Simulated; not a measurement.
# NbAs (I4_1md): coupling and resistivity by level of theory

Wanted: the spread of λ and resistivity of NbAs (I4_1md) over levels of theory. The first relaxation steps of the session are not shown, so no cell shown is the starting entry, unless a step says so.

Main program and level: unnamed code; DFT PBE, scalar-relativistic, plane waves, PAW, in the first sound run; inputs show where later runs differ.

**What experiment says.**

For NbAs (sintered polycrystalline pellet), “Properties of Binary Transition-Metal Arsenides (TAs)” (2012, arxiv:1205.3947) gives, by relaxation calorimetry: Sommerfeld coefficient γ (electronic heat capacity coefficient, fit below 8 K) 0.28 mJ/(mol K²).

Most raw output is cut from this account.

**1. The cell after earlier relaxation steps**

The structure is tetragonal, space group I4_1md (No. 109). The conventional cell has a = 3.473 Å, b = 3.473 Å, c = 11.752 Å, α = 90.00°, β = 90.00°, γ = 90.00°. Nearest to Nb lie 6 As at 2.63 to 2.64 Å. As has 6 Nb at 2.63 to 2.64 Å nearest. Farther neighbours are not listed.

Coordinates:

```cif
data_structure
_symmetry_space_group_name_H-M 'P 1'
_symmetry_Int_Tables_number 1
_cell_length_a 6.3687
_cell_length_b 6.3687
_cell_length_c 6.3687
_cell_angle_alpha 148.352
_cell_angle_beta 148.352
_cell_angle_gamma 45.366
_cell_volume 70.89
loop_
_atom_site_label
_atom_site_type_symbol
_atom_site_fract_x
_atom_site_fract_y
_atom_site_fract_z
_atom_site_occupancy
Nb1 Nb 0.99890 0.99890 0.00000 1
Nb2 Nb 0.74890 0.24890 0.50000 1
As3 As 0.41710 0.41710 0.00000 1
As4 As 0.16710 0.66710 0.50000 1
```

**2. Relaxing tightly for phonons**

Residual forces and stress shift phonon frequencies, so the cell is relaxed again, with tight thresholds and the mesh and smearing of this input. Earlier relaxation steps are not shown.

The input, input.yaml:

```yaml
crystal:
  lattice:
    - [-1.7366495467, 1.7366495467, 5.8760989107]
    - [1.7366495467, -1.7366495467, 5.8760989107]
    - [1.7366495467, 1.7366495467, -5.8760989107]
  atoms:
    - { symbol: Nb, position: [-0.0010989681, -0.0010989681, 0.0] }
    - { symbol: Nb, position: [0.7489010319, 0.2489010319, 0.5] }
    - { symbol: As, position: [0.4170989681, 0.4170989681, 0.0] }
    - { symbol: As, position: [0.1670989681, 0.6670989681, 0.5] }
kpoints:
  mp_grid: { grid: [12, 12, 12] }
hamiltonian:
  xc: pbe
scf:
  occupations: { method: methfessel_paxton, width: 0.2 }
output:
  forces: true
  stress: true
  eigenvalues: true
relax:
  adjacent_minimum: "off"
  f_tol: 0.001
  max_steps: 60
  cell: { stress_tol: 0.01 }
```

Started as:

```sh
> dft run input.yaml --threads 8 --pin off --max-ram 16384MiB --backend cpu --events-out ev --progress --plain --runs-dir out
```

Wall time 8.2 s (8 threads of Arm Neoverse V2, shared host); peak memory 0.65 GiB.

Little changed from the start: no atom moved by 0.005 Å and no cell edge by 0.1 %.

Numbers from this step:

| Quantity | Value |
| --- | --- |
| pressure | -0.006443 GPa |
| volume per atom | 17.72 Å³ |
| metallic on mesh | yes |
| gap on the k-mesh | 0 eV |

The largest force is now 9.9e-4 eV/Å and the largest stress component 0.0096 GPa.

**3. Relaxing tightly for phonons (LDA, PAW)**

The cell is relaxed at this level, with tight thresholds.

This step: DFT LDA, scalar-relativistic, plane waves, PAW.

input.yaml: that of step 2 with these lines changed.

```diff
@@ -13,3 +13,3 @@
 hamiltonian:
-  xc: pbe
+  xc: lda
 scf:
```

Total energies of two functionals don't compare.

Run time: 23 s. Hardware: 8 threads; peak memory 0.66 GiB; 3 min of CPU time.

The steps of the relaxation:

| step | energy less that of the first step (eV) | largest force component (eV/Å) | pressure (GPa) | volume (Å³) |
| --- | --- | --- | --- | --- |
| 1 | 0.0000 | 0.0093 | -8.54 | 70.89 |
| 2 | 0.0634 | 0.0331 | 13.42 | 63.19 |
| 3 | -0.0979 | 0.0068 | -0.95 | 67.71 |
| 4 | -0.0991 | 0.0096 | 0.09 | 67.29 |
| 5 | -0.0992 | 0.0000 | 0.00 | 67.34 |
| 6 | -0.0987 | 0.0000 | -0.01 | 67.34 |

The log counts 1 steps on a newly chosen plane-wave basis, not all of them marked here; energy and pressure can jump at such steps. Relaxation step 2 was tried and not accepted.

| conventional cell, symmetrised | before | after | change |
| --- | --- | --- | --- |
| a (Å) | 3.473 | 3.418 | -1.6 % |
| b (Å) | 3.473 | 3.418 | -1.6 % |
| c (Å) | 11.752 | 11.530 | -1.9 % |
| volume (Å³/atom) | 17.72 | 16.83 | -5.0 % |

Final coordinates:

```xyz
4
Lattice="-1.7088 1.7088 5.7651 1.7088 -1.7088 5.7651 1.7088 1.7088 -5.7651" Properties=species:S:1:pos:R:3 pbc="T T T"
Nb    0.0000    0.0000   -0.0144
Nb    0.0000    1.7088    2.8682
As    0.0000    0.0000    4.8110
As    1.7088    0.0000    1.9284
```

Numbers from this step:

```yaml
gap_by_band_count: 0.004926 eV
pressure: -0.007360 GPa
volume_per_atom: 16.83 Å³
```

The largest force is now 1.5e-5 eV/Å and the largest stress component 0.0096 GPa, small enough for phonons.

**4. Resistivity: LDA at its own relaxed cell**

The functional sets the lattice constant, the bands and the force constants.

The input, input.yaml:

```yaml
crystal:
  lattice:
    - [-1.7088378197, 1.7088378197, 5.7651466106]
    - [1.7088378197, -1.7088378197, 5.7651466106]
    - [1.7088378197, 1.7088378197, -5.7651466106]
  atoms:
    - { symbol: Nb, position: [-0.0012474349, -0.0012474349, 0.0] }
    - { symbol: Nb, position: [0.7487525651, 0.2487525651, 0.5] }
    - { symbol: As, position: [0.4172474349, 0.4172474349, 0.0] }
    - { symbol: As, position: [0.1672474349, 0.6672474349, 0.5] }
kpoints:
  mp_grid: { grid: [6, 6, 6] }
hamiltonian:
  xc: lda
scf:
  occupations: { method: methfessel_paxton, width: 0.2 }
output:
  eigenvalues: true
phonons:
  method: dfpt
  qmesh: [2, 2, 2]
  temperatures: { t_max: 1000, t_step: 50 }
  qpath:
    path:
      - [[0.0, 0.0, 0.0], [0.0, 0.0, 0.5], [0.25, 0.25, 0.25], [0.0, 0.5, 0.0], [0.0, 0.0, 0.0], [0.5, 0.5, -0.5], [0.27196448, 0.72803552, -0.27196448]]
      - [[-0.27196448, 0.27196448, 0.27196448], [0.0, 0.0, 0.0]]
      - [[0.0, 0.0, 0.5], [-0.04392897, 0.04392897, 0.5]]
      - [[0.5, 0.5, -0.04392897], [0.5, 0.5, -0.5]]
    npoints: 10
  electrical_resistivity:
    mesh: [12, 12, 12]
    temperatures: [20.0, 50.0, 80.0, 100.0, 150.0, 200.0, 273.0, 300.0, 400.0, 500.0, 600.0, 800.0]
  superconductivity: { mesh: [12, 12, 12], eliashberg_equations: false }
  electron_occupations: "off"
```

Wall time 2.5 min (8 threads); peak memory 1.2 GiB.

The run ended with an error.

The program's message: “electrical resistivity: no band crosses the Fermi level on the mesh, and what is asked for on it is of metals alone: remove phonons.electrical_resistivity and phonons.superconductivity, or, if the cry …”

No band crosses the Fermi level on this mesh, so there is nothing to scatter: at this level the crystal is a semimetal or has a gap.

**5. Relaxing tightly for phonons (PBEsol, PAW)**

This step: DFT PBEsol, scalar-relativistic, plane waves, PAW.

The input, input.yaml:

```yaml
crystal:
  lattice:
    - [-1.7366495467, 1.7366495467, 5.8760989107]
    - [1.7366495467, -1.7366495467, 5.8760989107]
    - [1.7366495467, 1.7366495467, -5.8760989107]
  atoms:
    - { symbol: Nb, position: [-0.0010989681, -0.0010989681, 0.0] }
    - { symbol: Nb, position: [0.7489010319, 0.2489010319, 0.5] }
    - { symbol: As, position: [0.4170989681, 0.4170989681, 0.0] }
    - { symbol: As, position: [0.1670989681, 0.6670989681, 0.5] }
kpoints:
  mp_grid: { grid: [12, 12, 12] }
hamiltonian:
  xc: pbesol
scf:
  occupations: { method: methfessel_paxton, width: 0.2 }
output:
  forces: true
  stress: true
  eigenvalues: true
relax:
  adjacent_minimum: "off"
  f_tol: 0.001
  max_steps: 60
  cell: { stress_tol: 0.01 }
```

Run time: 23 s. Hardware: 8 threads; peak memory 0.67 GiB; 3 min of CPU time.

The steps of the relaxation:

| step | energy less that of the first step (eV) | largest force component (eV/Å) | pressure (GPa) | volume (Å³) |
| --- | --- | --- | --- | --- |
| 1 | 0.0000 | 0.0031 | -5.46 | 70.89 |
| 2 | 0.0216 | 0.0134 | 7.69 | 65.86 |
| 3 | -0.0405 | 0.0029 | -0.37 | 68.73 |
| 4 | -0.0407 | 0.0038 | 0.02 | 68.56 |
| 5 | -0.0408 | 0.0000 | 0.00 | 68.57 |
| 6 | -0.0404 | 0.0000 | 0.00 | 68.57 |

The log counts 1 steps on a newly chosen plane-wave basis, not all of them marked here; energy and pressure can jump at such steps. Relaxation step 2 was tried and not accepted.

| conventional cell, symmetrised | before | after | change |
| --- | --- | --- | --- |
| a (Å) | 3.473 | 3.439 | -1.0 % |
| b (Å) | 3.473 | 3.439 | -1.0 % |
| c (Å) | 11.752 | 11.594 | -1.3 % |
| volume (Å³/atom) | 17.72 | 17.14 | -3.3 % |

The relaxed structure:

```xyz
4
Lattice="-1.7197 1.7197 5.7971 1.7197 -1.7197 5.7971 1.7197 1.7197 -5.7971" Properties=species:S:1:pos:R:3 pbc="T T T"
Nb    0.0000    0.0000   -0.0146
Nb    0.0000    1.7197    2.8839
As    0.0000    0.0000    4.8377
As    1.7197    0.0000    1.9392
```

Numbers from this step:

```
gap by band count : 0.001644 eV
pressure          : -7.92e-4 GPa
volume per atom   : 17.14 Å³
```

The largest force is now 3.0e-5 eV/Å and the largest stress component 8.9e-4 GPa, small enough for phonons.

**6. Electron–phonon run: PBEsol at its own relaxed cell**

The input, input.yaml:

```yaml
crystal:
  lattice:
    - [-1.7196570727, 1.7196570727, 5.7970557225]
    - [1.7196570727, -1.7196570727, 5.7970557225]
    - [1.7196570727, 1.7196570727, -5.7970557225]
  atoms:
    - { symbol: Nb, position: [-0.0012576756, -0.0012576756, 0.0] }
    - { symbol: Nb, position: [0.7487423244, 0.2487423244, 0.5] }
    - { symbol: As, position: [0.4172576756, 0.4172576756, 0.0] }
    - { symbol: As, position: [0.1672576756, 0.6672576756, 0.5] }
kpoints:
  mp_grid: { grid: [6, 6, 6] }
hamiltonian:
  xc: pbesol
scf:
  occupations: { method: methfessel_paxton, width: 0.2 }
output:
  eigenvalues: true
phonons:
  method: dfpt
  qmesh: [2, 2, 2]
  temperatures: { t_max: 1000, t_step: 50 }
  qpath:
    path:
      - [[0.0, 0.0, 0.0], [0.0, 0.0, 0.5], [0.25, 0.25, 0.25], [0.0, 0.5, 0.0], [0.0, 0.0, 0.0], [0.5, 0.5, -0.5], [0.27199929, 0.72800071, -0.27199929]]
      - [[-0.27199929, 0.27199929, 0.27199929], [0.0, 0.0, 0.0]]
      - [[0.0, 0.0, 0.5], [-0.04399859, 0.04399859, 0.5]]
      - [[0.5, 0.5, -0.04399859], [0.5, 0.5, -0.5]]
    npoints: 10
  electrical_resistivity:
    mesh: [12, 12, 12]
    temperatures: [20.0, 50.0, 80.0, 100.0, 150.0, 200.0, 273.0, 300.0, 400.0, 500.0, 600.0, 800.0]
  superconductivity: { mesh: [12, 12, 12], eliashberg_equations: false }
  electron_occupations: "off"
```

The job ended after 2.5 min (8 threads; peak memory 1.3 GiB).

The run ended with an error.

The program's message: “electrical resistivity: no band crosses the Fermi level on the mesh, and what is asked for on it is of metals alone: remove phonons.electrical_resistivity and phonons.superconductivity, or, if the cry …”

No band crosses the Fermi level on this mesh, so there is nothing to scatter: at this level the crystal is a semimetal or has a gap.

(Part 1 of 3 ends here.)

[Logs are printed without paths, hosts, clocks, repeated set-up lines and the standing remarks that a program may print on its own settings, such as how far it seeks lower states.]

[Hosts, paths, dates, database ids (printed as entryN), source tags and the programs' standing remarks are cut or masked in the printed files.]
